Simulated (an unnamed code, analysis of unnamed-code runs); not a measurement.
## Core levels around P_i in BP (F-43m)

Aim: core-level binding energies of the atoms next to P_i in BP (F-43m), against far atoms. Model: a cell of 54 host atoms with 1 P put in, relaxed beforehand.

Program: the unnamed code. Level of theory: plane-wave PAW DFT, PBE; single point of a charged defect supercell with a full core hole on one atom; PAW set soft_1. Results are calculated unless marked as measured.

## Step 1: The structure

The cell holds 55 atoms: 27 B and 28 P. Its edges and angles: a = 9.648 Å, b = 9.648 Å, c = 9.648 Å, α = 60.0°, β = 60.0°, γ = 60.0°. It derives from BP (space group F-43m). Nearest the centre at fractional (0.792, 0.125, 0.292): P55 at 0.79 Å, B3 at 1.90 Å, B39 at 1.96 Å, B45 at 1.97 Å, P20 at 1.97 Å, P38 at 1.99 Å, P50 at 2.77 Å, P42 at 2.88 Å. The cell carries charge −1.

The cell's shortest repeat is 9.6 Å.

## Step 2: A core hole on one atom

The cell is charged (−1), so each hole is a run of its own, at one more unit of charge.

core.qm1.P_a/input.yaml

```yaml
crystal:
  lattice:
    - [0.0, 6.82214757, 6.82214757]
    - [6.82214757, 0.0, 6.82214757]
    - [6.82214757, 6.82214757, 0.0]
  atoms:
    - { symbol: B, position: [0.01571608203, -0.00568517247, -0.02992533019] }
    - { symbol: P, position: [0.2471170467, 0.25228189581, 0.25202636788] }
    - { symbol: B, position: [-0.01269544676, 0.02271780132, 0.35576426131] }
    - { symbol: P, position: [0.24528422857, 0.25411315934, 0.58445498817] }
    - { symbol: B, position: [-0.002622163, 0.00438150947, 0.66705055341] }
    - { symbol: P, position: [0.24514450452, 0.25214422731, 0.91929876484] }
    - { symbol: B, position: [-0.00438636323, 0.33262322182, 0.00685206329] }
    - { symbol: P, position: [0.2530157351, 0.57759184377, 0.24967974019] }
    - { symbol: B, position: [-0.00256565537, 0.34163477451, 0.33671118989] }
    - { symbol: P, position: [0.2451092499, 0.58759969697, 0.58414271172] }
    - { symbol: B, position: [-0.00448826537, 0.33785772423, 0.67051564055] }
    - { symbol: P_a, position: [0.24827570243, 0.58396326918, 0.9160359678] }
    - { symbol: B, position: [-0.00209951458, 0.66619410111, -0.00141127609] }
    - { symbol: P, position: [0.23615580069, 0.92138732043, 0.2519517221] }
    - { symbol: B, position: [0.0073983469, 0.64413536332, 0.33430955011] }
    - { symbol: P, position: [0.24883357289, 0.92068388528, 0.58036588882] }
    - { symbol: B, position: [-0.00465726362, 0.67248198406, 0.66704820995] }
    - { symbol: P, position: [0.25790370053, 0.91734014358, 0.90287864966] }
    - { symbol: B, position: [0.32562639296, 0.00261803609, 0.00078643926] }
    - { symbol: P, position: [0.57059384845, 0.26001698062, 0.25559496377] }
    - { symbol: B, position: [0.33086203929, 0.00251162727, 0.33199171387] }
    - { symbol: P, position: [0.57695905295, 0.25527834013, 0.58761049306] }
    - { symbol: B, position: [0.33463213748, 0.0044314768, 0.66010434923] }
    - { symbol: P, position: [0.58059801681, 0.25210974233, 0.91902933254] }
    - { symbol: B, position: [0.33059302204, 0.33427825536, 0.00168163758] }
    - { symbol: P, position: [0.5756467577, 0.59041403996, 0.25279155259] }
    - { symbol: B, position: [0.32800395679, 0.33500421961, 0.33643624423] }
    - { symbol: P, position: [0.58048803333, 0.58749322325, 0.58394910626] }
    - { symbol: B, position: [0.32727212097, 0.33759379734, 0.66933248421] }
    - { symbol: P, position: [0.58341081853, 0.5826492946, 0.91702899675] }
    - { symbol: B, position: [0.33387014124, 0.66608916498, -0.00247485885] }
    - { symbol: P, position: [0.58082529586, 0.9213412809, 0.25163077562] }
    - { symbol: B, position: [0.32518220041, 0.67065126128, 0.33479387564] }
    - { symbol: P, position: [0.57705959144, 0.92065027568, 0.58957465987] }
    - { symbol: B, position: [0.33047998048, 0.67009623484, 0.66605596669] }
    - { symbol: P, position: [0.57640482344, 0.91971389022, 0.92229742831] }
    - { symbol: B, position: [0.66548249571, 0.00234392545, 0.00099977356] }
    - { symbol: P, position: [0.91033324487, 0.26490705383, 0.25775856122] }
    - { symbol: B, position: [0.63713513145, 0.01439548686, 0.3500343383] }
    - { symbol: P, position: [0.91368157707, 0.25583386859, 0.58599359274] }
    - { symbol: B, position: [0.65918887002, 0.00490165301, 0.67319554484] }
    - { symbol: P, position: [0.91438618767, 0.24315352825, 0.92638326319] }
    - { symbol: B, position: [0.66364957641, 0.33218205682, 0.00525534107] }
    - { symbol: P, position: [0.91364977198, 0.58406356648, 0.2485906918] }
    - { symbol: B, position: [0.65908563853, 0.34087595998, 0.33839929542] }
    - { symbol: P, position: [0.91433659585, 0.5878190702, 0.58208851415] }
    - { symbol: B, position: [0.66309241761, 0.33748367318, 0.66924825007] }
    - { symbol: P, position: [0.91271246133, 0.58340645142, 0.91746062037] }
    - { symbol: B, position: [0.66217099593, 0.66917146419, 0.00226787682] }
    - { symbol: P, position: [1.03784575304, 0.85000173719, 0.18654590089] }
    - { symbol: B, position: [0.66358404444, 0.67133918638, 0.33425697763] }
    - { symbol: P, position: [0.90791094152, 0.92312250978, 0.59464795959] }
    - { symbol: B, position: [0.66433533113, 0.67058599064, 0.66670083193] }
    - { symbol: P, position: [0.91612215904, 0.91491579749, 0.91018063329] }
    - { symbol: P, position: [0.84299992886, 0.04484693151, 0.26147012038] }
basis:
  ecutwfc: 420
  xc_grid: 2
hamiltonian:
  xc: pbe
  pseudopotentials: { kind: paw, core_hole: { P_a: "2p" }, paw: { folder: soft_1 } }
kpoints:
  mp_grid: { grid: [1, 1, 1] }
magnetization:
  spin_polarized: true
  initial_magnetization: 0
  spin_locking: { lock_magnetization: hard }
scf:
  occupations: { method: fermi_dirac, width: 0.01 }
  max_iter: 100
output: {}
```

Run with:

```bash
$ dft run input.yaml --threads 4 --pin off --max-ram 7536MiB --backend cpu --events-out ev --progress --plain --runs-dir out
```

Numbers of over 12 decimals in the logs are rounded to 6 here.

What it wrote:

```text
[... repeated set-up lines and file paths are left out, and long positions are rounded to six places ...]
Engine: dft, aarch64-unknown-linux-gnu
Pseudopotentials: kind: paw
Pseudopotential: B, paw, valence charge 3, recommended cutoff 420 eV (normal), soft_1/B.paw
Pseudopotential: P, paw, valence charge 5, recommended cutoff 420 eV (normal), soft_1/P.paw
Pseudopotential: P_a, paw, valence charge 6, recommended cutoff 420 eV (normal), soft_1/P.paw, 2p core hole on 1 atom (core spin parallel to the valence's): core energy change +180.716278 eV an atom, in the total energy; [...]
Several datasets of one element share the cell: P, P_a
Functional definition: PBE
  parameter kappa = 0.804
  parameter beta = 0.066725
  exchange = pbe_x(kappa = kappa, mu = beta*pi^2/3)
  correlation = pbe_c(beta = beta)
Crystal: 55 atoms, lattice volume = 635.029 Å³
Basis set: ecut = 420 eV, 12339 PW (Γ), exchange–correlation on 144×144×144 points (8 copies of the dense FFT grid, shifted against one another)
Bands: 166, of which v1, the nominal top of the filled ones, is band 111 counted from 1 (110 counted from 0)
Symmetry: 1 space group operations
Space group: P1 (ITA 1), of the structure as read, at distance tolerance 8.6e-5 Å
k-points: 1
Non-local potential: B, projectors of the file, l = 0: 2, l = 1: 2, l = 2: 1
Non-local potential: P, projectors of the file, l = 0: 2, l = 1: 2, l = 2: 1
Non-local potential: P_a, projectors of the file, l = 0: 2, l = 1: 2, l = 2: 1
PAW form: soft (Blöchl's): semilocal exchange-correlation on the pseudo side does not see the compensation charge
PAW one-centre angular grid: B, 110 points (default); XC on 64 Gauss nodes
PAW one-centre angular grid: P, 110 points (default); XC on 64 Gauss nodes
PAW one-centre angular grid: P_a, 110 points (default); XC on its mesh's 2519 points in the sphere
Initial density: superposition of atomic densities (chi_scale 0.1, normalization cell, long waves kept (reshape's long-wave potential 0.02 eV rms))
Initial wavefunctions: pseudopotential atomic-orbital guess
Functional: x = pbe(κ = 0.804, μ = 0.219515), c = pbe(β = 0.066725)
SCF iter   1: F=—  HF=-25263.018000 eV  |F-HF|=—  |Δ(HF+E_count)|=         —  Δρ=4.88e-2 (↑4.88e-2 ↓4.88e-2)  dr2=7.13e1  dr2_m=1.06e-9  M=0.000 μB ∫|m|=0.000 μB  β_m=0.30  ethr=3.10e-3  ⟨swp⟩=7.0  Hψ=1696  notcnv=0  defer=14
preconditioner: auto → Resta (q_TF=auto, 2.290 Å⁻¹)  ε∞=5.3  [insulator: Δε(μ)=1.773 eV  Ē_g=10.568 eV  σ=0.010 eV  W_gap=1.00  n_scr=136 (ndim 8)  ℏωp=22.0 eV  f_vac=0.000  D(μ)=0.00/eV (n_scr^D=0)  ε∞_Penn≈5.3]
spin=Collinear: Resta preconditioning applied to the charge; magnetization (m = ρ↑ − ρ↓) channel mixes plain (no charge-response kernel on spin).
SCF iter   2: F=—  HF=-25249.618607 eV  |F-HF|=—  |Δ(HF+E_count)|=    1.34e1  Δρ=3.25e-2 (↑3.24e-2 ↓3.25e-2)  dr2=3.00e1  dr2_m=1.15e-3  M=0.000 μB ∫|m|=0.077 μB  β_m=0.57  ethr=3.10e-3  ⟨swp⟩=2.0  Hψ=612  notcnv=0  defer=94
SCF iter   3: F=—  HF=-25240.257752 eV  |F-HF|=—  |Δ(HF+E_count)|=    9.36e0  Δρ=6.23e-3 (↑6.22e-3 ↓6.23e-3)  dr2=1.11e0  dr2_m=3.50e-5  M=0.000 μB ∫|m|=0.114 μB  β_m=0.73  ethr=3.10e-3  ⟨swp⟩=4.0  Hψ=494  notcnv=0  defer=94
SCF iter   4: F=—  HF=-25240.161527 eV  |F-HF|=—  |Δ(HF+E_count)|=   9.62e-2  Δρ=1.37e-3 (↑1.37e-3 ↓1.36e-3)  dr2=4.09e-2  dr2_m=3.73e-6  M=0.000 μB ∫|m|=0.112 μB  β_m=0.86  ethr=5.00e-4  ⟨swp⟩=3.0  Hψ=616  notcnv=0  defer=98
SCF iter   5: F=—  HF=-25240.190990 eV  |F-HF|=—  |Δ(HF+E_count)|=   2.95e-2  Δρ=3.36e-4 (↑3.33e-4 ↓3.36e-4)  dr2=4.36e-3  dr2_m=1.06e-6  M=0.000 μB ∫|m|=0.113 μB  β_m=0.89  ethr=1.84e-5  ⟨swp⟩=3.0  Hψ=480  notcnv=0  defer=98
SCF iter   6: F=—  HF=-25240.194002 eV  |F-HF|=—  |Δ(HF+E_count)|=   3.01e-3  Δρ=8.91e-5 (↑8.91e-5 ↓8.83e-5)  dr2=3.53e-4  dr2_m=2.07e-7  M=0.000 μB ∫|m|=0.114 μB  β_m=0.89  ethr=1.96e-6  ⟨swp⟩=2.0  Hψ=468  notcnv=0  defer=98
SCF iter   7: F=—  HF=-25240.194132 eV  |F-HF|=—  |Δ(HF+E_count)|=   1.30e-4  Δρ=2.21e-5 (↑2.18e-5 ↓2.21e-5)  dr2=2.07e-5  dr2_m=6.28e-8  M=0.000 μB ∫|m|=0.114 μB  β_m=0.91  ethr=1.59e-7  ⟨swp⟩=3.0  Hψ=434  notcnv=0  defer=98
SCF iter   8: F=—  HF=-25240.194517 eV  |F-HF|=—  |Δ(HF+E_count)|=   3.85e-4  Δρ=6.40e-6 (↑6.40e-6 ↓5.94e-6)  dr2=1.38e-6  dr2_m=8.15e-9  M=0.000 μB ∫|m|=0.114 μB  β_m=0.94  ethr=9.34e-9  ⟨swp⟩=2.0  Hψ=456  notcnv=0  defer=98
SCF iter   9: F=—  HF=-25240.194517 eV  |F-HF|=—  |Δ(HF+E_count)|=   7.20e-7  Δρ=1.75e-6 (↑1.66e-6 ↓1.75e-6)  dr2=1.08e-7  dr2_m=4.98e-10  M=0.000 μB ∫|m|=0.114 μB  β_m=0.97  ethr=6.22e-10  ⟨swp⟩=2.0  Hψ=455  notcnv=0  defer=98
SCF iter  10: F=-25240.194517 eV  HF=-25240.194517 eV  |F-HF|=6.44e-10  |Δ(HF+E_count)|=   6.71e-8  Δρ=4.68e-7 (↑4.68e-7 ↓4.65e-7)  dr2=9.16e-9  dr2_m=9.53e-12  M=0.000 μB ∫|m|=0.114 μB  ethr=4.50e-11  ⟨swp⟩=3.0  Hψ=656  notcnv=0
SCF 1 converged in 10 iterations: F = -25240.194517 eV  dr2 = 9.16e-9
  greatest PAW one-centre occupation: 0.840 electrons in one spin orbital (limit 2), on the P atom at site 11 (counted from 0), in its partial waves of l = 0
SCF converged after 10 iterations
Stability checked in part: among states of this total moment the steps that led to this state did not find it unstable. No probe was made; neither looks for a lower state of another moment (fixed_total_moment; see scf.lower_state_search)
Magnetization: 0.0000 μB (111.0000 up, 111.0000 down)
Absolute magnetization: 0.1144 μB (∫|ρ↑−ρ↓|, with the PAW one-centre terms)
Spin contamination: 0.0011 ħ² per cell (⟨S²⟩ above its minimum at these occupations)
Per-site moments (μB) at R_I (Å): [(-5.4453369578709394e-5, 0.780269), (8.690558060211022e-5, 0.805965), (-0.00014806, 0.780259), [... 52 left out ...]
Free energy (F): -25240.194517 eV
Harris-Foulkes:  -25240.194517 eV  (|F-HF|=6.44e-10)
Internal energy: -25240.194517 eV  (E = F + TS)
E sigma→0 (E₀):  -25240.194517 eV
Fermi energy:    10.097898 (↑ 10.095915, ↓ 10.100640) eV
--- Per-component energies (eV) ---
  E_band       = 682.079088
  E_kinetic    = 3437.254388
  E_local      = -1802.020323  (includes V_loc(G=0)·N_el)
  E_nonlocal   = 1113.301528
  E_hartree    = 524.209995
  E_xc         = -2982.284340
  E_vxc        = -2829.481115  (∫ρ·V_xc dr)
  E_paw        = -17705.740833  (= ΣΔE_a)
  E_vpaw       = -285.395125  (= ΣTr[D̂ρ^β])
  E_aug_tail   = 0.000165  (compensation charges beyond the density's cutoff)
  E_ewald      = -8005.631375
  E_core_change = 180.716278  (= ΣΔE_core)
  E_smearing   = -0.000000  (= −TS)
  E_closure    = 0.000000  (closes the sum)
  Σ components = -25240.194517   (vs F -25240.194517, Δ=0.00e0)
```

Wall time 11 s (4 threads of Arm Neoverse N1, shared host); peak memory 0.98 GiB; 42 s of CPU time.

Reading the cycles: dr2 is the Hartree energy of the density residual (eV), the measure of convergence; HF is the Harris–Foulkes estimate of the energy, which meets the free energy F at convergence.

## Step 3: The other atoms

The same input with the label on another atom. Differences of total energies between atoms of one element are shifts of the binding energy; the hole's own image term cancels, but its interaction with the images of the charged defect depends on where it sits, and is left in.

| atom | shell | distance (Å) | shift from the farthest atom (eV) | time |
| --- | --- | --- | --- | --- |
| B3 | 1s | 1.90 | -0.52 | 11 s |
| B45 | 1s | 1.97 | -0.01 | 11 s |
| B35 | 1s | 6.28 | +0.00 | 11 s |
| P55 | 2p | 0.79 | -1.27 | 10 s |
| P20 | 2p | 1.97 | -0.18 | 11 s |
| P50 | 2p | 2.77 | -1.27 | 10 s |
| P12 | 2p | 6.30 | +0.00 | 11 s |

## Step 4: What came out

```yaml
shift_of_p_2p_on_p55_0p8_a_from_the_centre: -1.27 eV
shift_of_p_2p_on_p50_2p8_a_from_the_centre: -1.27 eV
shift_of_b_1s_on_b3_1p9_a_from_the_centre: -0.52 eV
shift_of_p_2p_on_p20_2p0_a_from_the_centre: -0.18 eV
```

The largest shift is -1.27 eV, on P55: a lower binding energy, as for an atom that has gained charge or whose hole is screened by the defect's electrons. Total-energy differences hold the final-state screening. The far atom is only some ångströms off, so it stands for the bulk roughly; holes see their images. Keep in mind: sampling at the zone centre alone can move energies of charged and open-shell states by tenths of an eV or more in cells of this size; PBE makes the gap too small and tends to spread out bound carriers.

[Logs are printed without paths, hosts, clocks, repeated set-up lines and the standing remarks that a program may print on its own settings, such as how far it seeks lower states.]

[Hosts, paths, dates, database ids (printed as entryN), source tags and the programs' standing remarks are cut or masked in the printed files.]

[For some hosts the program warned that the k-mesh of the response run may be too coarse for force constants and the static dielectric constant; such warnings are not shown here.]
